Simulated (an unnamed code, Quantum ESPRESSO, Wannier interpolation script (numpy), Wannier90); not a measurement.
# LiHg: intrinsic spin Hall effect, part 2 of 2

How well does LiHg turn a charge current into a spin current?

Quantum ESPRESSO and Wannier90; PBE, plane waves, spinors with spin–orbit coupling; Wannier interpolation.

So far. Step 2 (The state with spin–orbit coupling): The run, held to time reversal, converged; its Fermi energy lies at 11.27 eV on this program's zero.

The database entry behind the starting cell differs from later determinations by our own check (0.1 to 0.3 % short, probably kX units), so it need not match the best structure at ambient conditions.

## Step 7: Check of the interpolation

Level of this step: PBE plane-wave DFT on spinors with spin-orbit coupling, PseudoDojo norm-conserving fully relativistic potentials; Wannier interpolation (Wannier90).

Before any sum the model is held against the path.

Contents of w.win:

```
(the same file with)
geninterp = true
```

Started as:

```console
$ OMP_NUM_THREADS=1 postw90.x w > geninterp.out
```

What it wrote:

```text
[excerpt: banners, tables of k-points and intermediate centres left out]
                                    SYSTEM
                                    ------
                              Lattice Vectors (Ang)
                    a_1     3.287000   0.000000   0.000000
                    a_2     0.000000   3.287000   0.000000
                    a_3     0.000000   0.000000   3.287000
                   Unit Cell Volume:      35.51396  (Ang^3)
                        Reciprocal-Space Vectors (Ang^-1)
                    b_1     1.911526   0.000000   0.000000
                    b_2     0.000000   1.911526   0.000000
                    b_3     0.000000   0.000000   1.911526
 *----------------------------------------------------------------------------*
 |   Site       Fractional Coordinate          Cartesian Coordinate (Ang)     |
 +----------------------------------------------------------------------------+
 | li   1   0.00000   0.00000   0.00000   |    0.00000   0.00000   0.00000    |
 | hg   1   0.50000   0.50000   0.50000   |    1.64350   1.64350   1.64350    |
 *----------------------------------------------------------------------------*
 *-------------------------------- POSTW90 -----------------------------------*
 |  Number of Wannier Functions               :                26             |
 |  Number of electrons per state             :                 1             |
 |  Scissor shift applied to conduction bands :             0.000             |
 |  Number of valence bands                   :       not defined             |
 |  Fermi energy (eV)                         :             0.000             |
 |  Output verbosity (1=low, 5=high)          :                 1             |
 |  Timing Level (1=low, 5=high)              :                 1             |
[... cut ...]
 |  Global interpolation k-points defined     :                 F             |
 *----------------------------------------------------------------------------*
 *----------------------------------------------------------------------------*
 *------------------------Generic Band Interpolation--------------------------*
 |  Compute Properties at given k-points      :                 T             |
 |  Calculate band gradients                  :                 F             |
 |  Write data into a single file             :                 T             |
 *----------------------------------------------------------------------------*
 *---------------------------------- K-MESH ----------------------------------*
 +----------------------------------------------------------------------------+
 |                    Distance to Nearest-Neighbour Shells                    |
 |                    ------------------------------------                    |
 |          Shell             Distance (Ang^-1)          Multiplicity         |
 |          -----             -----------------          ------------         |
 +----------------------------------------------------------------------------+
 | The b-vectors are chosen automatically                                     |
 | The following shells are used:                       1                     |
 +----------------------------------------------------------------------------+
 |                        Shell   # Nearest-Neighbours                        |
 |                        -----   --------------------                        |
 |                          1               6                                 |
 +----------------------------------------------------------------------------+
 | Completeness relation is fully satisfied [Eq. (B1), PRB 56, 12847 (1997)]  |
 +----------------------------------------------------------------------------+
 |                  b_k Vectors (Ang^-1) and Weights (Ang^2)                  |
 |                  ----------------------------------------                  |
 |            No.         b_k(x)      b_k(y)      b_k(z)        w_b           |
 |            ---        --------------------------------     --------        |
 +----------------------------------------------------------------------------+
 |                           b_k Directions (Ang^-1)                          |
 |                           -----------------------                          |
 |            No.           x           y           z                         |
 |            ---        --------------------------------                     |
 +----------------------------------------------------------------------------+
 Reading restart information from file w.chk :
 written on   at 21:00:00 ... done
 *---------------------------------------------------------------------------*
 |                      Generic Band Interpolation routines                  |
 *---------------------------------------------------------------------------*
 |                                All done.                                  |
 *---------------------------------------------------------------------------*
 *===========================================================================*
 *===========================================================================*
 All done: postw90 exiting
```

Wannier model against the run's bands. Electronic bands along the path, in eV, zero at the Fermi level; # counts the bands kept:

```csv
point,#5,#6,#7,#8,#9,#10,#11,#12
Γ,-6.00,-6.00,4.27,4.27,5.42,5.42,5.42,5.42
halfway,-6.14,-6.14,1.19,1.19,6.49,6.49,7.22,7.22
X,-4.51,-4.51,-2.59,-2.59,9.87,9.87,10.91,10.91
halfway,-4.09,-4.09,-1.88,-1.88,3.99,3.99,8.57,8.57
M,-1.81,-1.81,-1.52,-1.52,-0.80,-0.80,7.08,7.08
halfway,-6.17,-6.17,1.35,1.35,2.92,2.92,8.34,8.34
Γ,-6.00,-6.00,4.27,4.27,5.42,5.42,5.42,5.42
halfway,-5.53,-5.53,2.27,2.27,2.85,2.85,4.49,4.49
R,1.07,1.07,1.21,1.21,2.87,2.87,2.87,2.87
halfway,-3.45,-3.45,-0.94,-0.94,4.94,4.94,5.84,5.84
X,-4.51,-4.51,-2.59,-2.59,9.87,9.87,10.91,10.91
```

The same for DFT:

```csv
point,#5,#6,#7,#8,#9,#10,#11,#12
Γ,-6.00,-6.00,4.27,4.27,5.42,5.42,5.42,5.42
X,-4.51,-4.51,-2.59,-2.59,8.43,8.43,9.85,9.85
M,-1.81,-1.81,-1.52,-1.52,-0.80,-0.80,5.36,5.36
Γ,-6.00,-6.00,4.27,4.27,5.42,5.42,5.42,5.42
R,1.07,1.07,1.21,1.21,2.87,2.87,2.87,2.87
X,-4.51,-4.51,-2.59,-2.59,8.43,8.43,9.85,9.85
```

Read from the output:

- miss along the path near the Fermi energy, r.m.s.: 0.0755 eV
- miss along the path near the Fermi energy, largest: 0.2345 eV

## Step 8: Sums over the zone

The spin Berry curvature peaks sharply where spin–orbit coupling splits states near the Fermi energy, so the sum is repeated on finer meshes, and a temperature smooths the occupation step.

A script takes Wannier90's subspace and gauge as they are, with no iterations of its own, and reads the exact spin matrices. Pairs of states closer than 0.02 eV are damped in the spin and orbital sums (the key broadening serves the optics alone). Meshes are rounded to multiples of the Wannier mesh, and the results are averaged over the point group, which imposes its zeros and equalities. The key l_leaves_out drops the listed p shells from the orbital operator. 

Contents of berry.in:

```
seed = w
model = wannier90
reduce_mesh = true
fermi_energy = 11.27250
temperature = 100
threads = 2
electrons = 13
meshes = 28 28 28  64 64 64  96 96 96
outer_window = 2.53 40.04
frozen_window = 2.53 14.27
l_leaves_out = 2 4  # p shells of the metals
broadening = 0.05
```

Started as:

```console
$ python berry.py berry.in
```

What it wrote:

```text
Wannier interpolation of Berry-phase quantities

 bands 54, functions 26, k-points 64 (4 4 4), neighbours 6
 states in the outer window: 44 to 52; frozen: 12 to 18
 subspace: Omega_I = 21.6506 A^2 [...]; least singular value of the projections 3.05e-01; [...]; share on the trial orbitals 0.9845
 total spread 36.0332 A^2
   n      centre (A)                     spread (A^2)
   1    0.0000    0.0000    0.0000     1.9285
   2    0.0000    0.0000    0.0000     1.9285
   3    0.0000    0.0000    0.0000     1.5072
   4    0.0000    0.0000    0.0000     1.5072
   5    0.0000    0.0000    0.0000     1.5072
   6    0.0000    0.0000    0.0000     1.5072
[...]
sums are averaged over 96 operations of the point group (48 with time reversal)
 Fermi level of the model for 13 electrons at 100 K: 11.0606 eV (-212 meV from the typed one)
 model ready after 4 s

 anomalous Hall conductivity at the Fermi level (S/cm)
   mesh            T = 0: yz          zx          xy    |  T: yz          zx          xy       seconds   points summed
   28   28   28          0.0         0.0         0.0  |         0.0         0.0         0.0      11.6     21952
   64   64   64          0.0         0.0         0.0  |         0.0         0.0         0.0       5.7     10560
   96   96   96          0.0         0.0         0.0  |         0.0         0.0         0.0      15.4     29120
 mesh 28 28 28: spin Hall z:xy x:yz y:zx     320.9     320.9     320.9; orbital    -120.2    -120.2    -120.2; Nernst   0.000   0.000   0.000
 mesh 64 64 64: spin Hall z:xy x:yz y:zx     325.5     325.5     325.5; orbital    -120.2    -120.2    -120.2; Nernst   0.000   0.000   0.000
 mesh 96 96 96: spin Hall z:xy x:yz y:zx     324.3     324.3     324.3; orbital    -120.2    -120.2    -120.2; Nernst   0.000   0.000   0.000
 largest part removed by the averaging on the shifted mesh 28 28 28 (noise of model and mesh): ahc 0, shc 1, ohc 0

 at the Fermi level, T = 100 K: states below 12.999, density of states 0.582 /eV a cell
[...]
plasma energies xx yy zz (eV):    7.416    7.416    7.416
[...]
spin Hall conductivity ((hbar/e) S/cm); rows current, columns field
   x         0.0        0.0        0.0
             0.0        0.0      324.3
             0.0     -324.3        0.0
   y         0.0        0.0     -324.3
             0.0        0.0        0.0
           324.3        0.0        0.0
   z         0.0      324.3        0.0
          -324.3        0.0        0.0
             0.0        0.0        0.0
 orbital (atom-centred) Hall conductivity ((hbar/e) S/cm); rows current, columns field
   x         0.0        0.0        0.0
             0.0        0.0     -120.2
             0.0      120.2        0.0
   y         0.0        0.0      120.2
             0.0        0.0        0.0
          -120.2        0.0        0.0
   z         0.0     -120.2        0.0
           120.2        0.0        0.0
             0.0        0.0        0.0
[...]
done after 36 s
```

Wall time 37 s (2 threads); peak memory 0.21 GiB; 72 s of CPU time.

The model misses the run's bands near the Fermi energy by more than 50 meV r.m.s. or 400 meV, so its sums are not taken as properties.

Read from the output:

* least singular value of the projections: 0.3055
* miss along the path near the Fermi energy, r.m.s.: 0.0755 eV
* miss along the path near the Fermi energy, largest: 0.2345 eV

## Step 9: Spin Hall conductivity by postw90

postw90 gives one component by its own formula, as a check of size and sign.

Contents of w.win:

```
(the same file with)
berry = true
berry_task = shc
shc_method = qiao
berry_kmesh = 20 20 20
shc_alpha = 1
shc_beta = 2
shc_gamma = 3
kubo_adpt_smr = false
kubo_smr_fixed_en_width = 0.05
fermi_energy_min = 10.2725
fermi_energy_max = 12.2725
fermi_energy_step = 0.1
```

Started as:

```console
$ OMP_NUM_THREADS=1 mpirun -n 2 postw90.x w > shc.out
```

What it wrote:

```text
[excerpt: banners, tables of k-points and intermediate centres left out]
                                    SYSTEM
                                    ------
                              Lattice Vectors (Ang)
                    a_1     3.287000   0.000000   0.000000
                    a_2     0.000000   3.287000   0.000000
                    a_3     0.000000   0.000000   3.287000
                   Unit Cell Volume:      35.51396  (Ang^3)
                        Reciprocal-Space Vectors (Ang^-1)
                    b_1     1.911526   0.000000   0.000000
                    b_2     0.000000   1.911526   0.000000
                    b_3     0.000000   0.000000   1.911526
 *----------------------------------------------------------------------------*
 |   Site       Fractional Coordinate          Cartesian Coordinate (Ang)     |
 +----------------------------------------------------------------------------+
 | li   1   0.00000   0.00000   0.00000   |    0.00000   0.00000   0.00000    |
 | hg   1   0.50000   0.50000   0.50000   |    1.64350   1.64350   1.64350    |
 *----------------------------------------------------------------------------*
 *-------------------------------- POSTW90 -----------------------------------*
 |  Number of Wannier Functions               :                26             |
 |  Number of electrons per state             :                 1             |
 |  Scissor shift applied to conduction bands :             0.000             |
 |  Number of valence bands                   :       not defined             |
 |  Fermi energy     :      21 steps from   10.273 to   12.273 eV             |
 |  Output verbosity (1=low, 5=high)          :                 1             |
 |  Timing Level (1=low, 5=high)              :                 1             |
[... cut ...]
 +----------------------------------------------------------------------------+
 | Completeness relation is fully satisfied [Eq. (B1), PRB 56, 12847 (1997)]  |
 +----------------------------------------------------------------------------+
 |                  b_k Vectors (Ang^-1) and Weights (Ang^2)                  |
 |                  ----------------------------------------                  |
 |            No.         b_k(x)      b_k(y)      b_k(z)        w_b           |
 |            ---        --------------------------------     --------        |
 +----------------------------------------------------------------------------+
 |                           b_k Directions (Ang^-1)                          |
 |                           -----------------------                          |
 |            No.           x           y           z                         |
 |            ---        --------------------------------                     |
 +----------------------------------------------------------------------------+
 Reading restart information from file w.chk :
 written on   at 21:00:00 ... done
 Reading overlaps from w.mmn in get_AA_R
 Reading spin matrices from w.spn in get_SS_R : Created
 Reading spin matrices from w.spn in get_SHC_R : Created
 Reading overlaps from w.mmn in get_SHC_R
 Properties calculated in module  b e r r y
   * Spin Hall Conductivity
     Qiao's SHC (Phys.Rev.B 98.214402)
     Fermi energy scan
 Calculation started
   k-points       wall      diff
 Interpolation grid: 20 20 20
 Using fixed smearing
       fixed smearing width    0.050 eV
 Output data files related to Spin Hall conductivity:
   * w-shc-fermiscan.dat
 All done: postw90 exiting
```

T = 0 K, mesh [20, 20, 20]. Table of spin Hall conductivity, z:xy by shift of the Fermi energy, zero at the Fermi energy typed for the model:

```csv
shift of the Fermi energy (eV),"spin Hall conductivity, z:xy ((hbar/e) S/cm)"
-1.000,230
-0.900,248
-0.800,278
-0.700,269
-0.600,320
-0.500,314
-0.400,329
-0.300,333
-0.200,326
-0.100,276
0.000,304
0.100,290
0.200,280
0.300,268
0.400,298
0.500,254
0.600,269
0.700,244
0.800,234
0.900,215
1.000,197
```

The scan is centred on the Fermi energy typed for the model. At zero temperature and on this coarse mesh it is a rough check.

## Step 10: Outcome

```
Hall conductivities : none obtained
```

What this shows: No Hall value is taken from this chain: the model missed its limits, as told above.

[Logs and program files are shortened in this print: banners, set-up blocks, solver, clock and traceback lines can be left out without a mark of their own.]

[Logs are printed without paths, hosts, clocks, repeated set-up lines and the standing remarks that a program may print on its own settings, such as how far it seeks lower states.]

[Hosts, paths, dates, database ids (printed as entryN), source tags and the programs' standing remarks are cut or masked in the printed files.]

[Where a cell is said to come from a database of computed structures, the database is the Materials Project.]

[Lattice constants of own cells that a recipe calls measured were typed without a cited source.]

[This study's Quantum ESPRESSO runs used version 7.5.]
